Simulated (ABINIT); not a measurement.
Related calculations, starting from Ta2O5 (P2/m).

Symmetry: P2/m, No. 10, monoclinic system. Conventional cell: a = 3.841 Å, b = 3.863 Å, c = 6.778 Å, α = 90.00°, β = 105.57°, γ = 90.00°. Nearest to Ta lie 6 O at 1.90 to 2.21 Å. Nearest to O lie 2 Ta at 1.93 Å. O has 3 Ta at 1.98 to 2.21 Å nearest. Nearest to O lie 2 Ta at 1.90 Å. Farther neighbours and most contacts between anions are not listed.

```
Ta O
1.0
     3.84141    0.00000    0.00000
     0.00000    3.86272    0.00000
    -1.81894    0.00000    6.52896
Ta O
2 5
Direct
  0.64953 0.00000 0.79131
  0.35047 0.00000 0.20869
  0.66212 0.50000 0.79833
  0.33788 0.50000 0.20167
  0.18976 0.00000 0.87062
  0.81024 0.00000 0.12938
  0.50000 0.00000 0.50000
```

The cell and positions are those that the Materials Project relaxed with its own functionals (PBE, PBE+U or r2SCAN), kept fixed. Spin-orbit coupling is left out unless a run names it.

G0W0 on PBEsol (4×4×2 mesh, Godby-Needs plasmon pole), bands and screening cutoff raised together. Program: ABINIT 10.8.3.

```
                             run  1000 / bands  G0W0 gap (eV)
317 bands, screening to 149.7 eV         3.155          3.596
227 bands, screening to 116.7 eV         4.405          3.626
 162 bands, screening to 89.8 eV         6.173          3.665
 115 bands, screening to 67.5 eV         8.696          3.791
  64 bands, screening to 37.6 eV         15.62          4.371
```

**Question.** Fit the values against 1000 / bands by a straight line and predict the withheld run, 85 bands, screening to 50.9 eV (1000 / bands = 11.76). How good is the prediction?

Least squares: the means are x = 7.611 and y = 3.810 eV; Σ(x − x̄)(y − ȳ) = 6.227 and Σ(x − x̄)² = 97.61, so the slope is 0.0638.

G0W0: 3.324 +0.0638 x eV, with an r.m.s. residual of 0.061 eV. It predicts 4.075 eV; the run gave 4.012 eV, a miss of −0.063 eV, 8 % of the range of the series. The form holds roughly.

With all rows in place the slope between neighbours lies between +0.02206 and +0.093, so the series is no line and its intercept is not to be trusted; the two rows nearest to it give 3.520 eV.

Limits: not at the basis limit; no spin-orbit coupling; coarse k mesh.

Wall times in the study that this comes from, which may hold more runs than are used here (ABINIT, PBEsol, Ta2O5, 7 atoms, cutoff 36 Ha), all on 4 MPI ranks of Arm Neoverse V2, shared host:

| run | k-mesh | bands | screening cutoff | frequencies | wall time |
| --- | --- | --- | --- | --- | --- |
| SCF | 6×6×4 | – | – | – | 3.2 min |
| states at fixed density | 4×4×2 | 347 | – | – | 9.9 min |
| screening | 4×4×2 | 64 | 1.4 Ha | plasmon pole | 59 s |
| G0W0 self-energy | 4×4×2 | 64 | 1.4 Ha | plasmon pole | 11 s |
| screening | 4×4×2 | 85 | 1.9 Ha | plasmon pole | 1.8 min |
| G0W0 self-energy | 4×4×2 | 85 | 1.9 Ha | plasmon pole | 14 s |
| screening | 4×4×2 | 115 | 2.5 Ha | plasmon pole | 2.6 min |
| G0W0 self-energy | 4×4×2 | 115 | 2.5 Ha | plasmon pole | 23 s |
| screening | 4×4×2 | 162 | 3.3 Ha | plasmon pole | 4.1 min |
| G0W0 self-energy | 4×4×2 | 162 | 3.3 Ha | plasmon pole | 40 s |
| screening | 4×4×2 | 227 | 4.3 Ha | plasmon pole | 7.5 min |
| G0W0 self-energy | 4×4×2 | 227 | 4.3 Ha | plasmon pole | 1.9 min |
| screening | 4×4×2 | 317 | 5.5 Ha | plasmon pole | 13 min |
| G0W0 self-energy | 4×4×2 | 317 | 5.5 Ha | plasmon pole | 5 min |

Each time is that of one step. Some steps read the files of earlier runs, which need not all be listed here.

[Paths, hosts, dates, memory and timing lines, banners, echoed tables and standing remarks are left out of the program output.]

[Logs are printed without paths, hosts, clocks, repeated set-up lines and the standing remarks that a program may print on its own settings, such as how far it seeks lower states.]

[Runs of the session that timed out or met a known fault of the program may be left out.]

[Hosts, paths, dates, database ids (printed as entryN), source tags and the programs' standing remarks are cut or masked in the printed files.]

[G0W0 gaps are taken among the corrected bands and points alone; a level outside them can change the order at an edge.]

[Where the unnamed code stands beside ABINIT at settings called matched, ABINIT's density can come from a denser mesh and the files from another edition; pairs whose starting gaps differed by over 0.03 eV were left out, so agreement reads better than it is.]
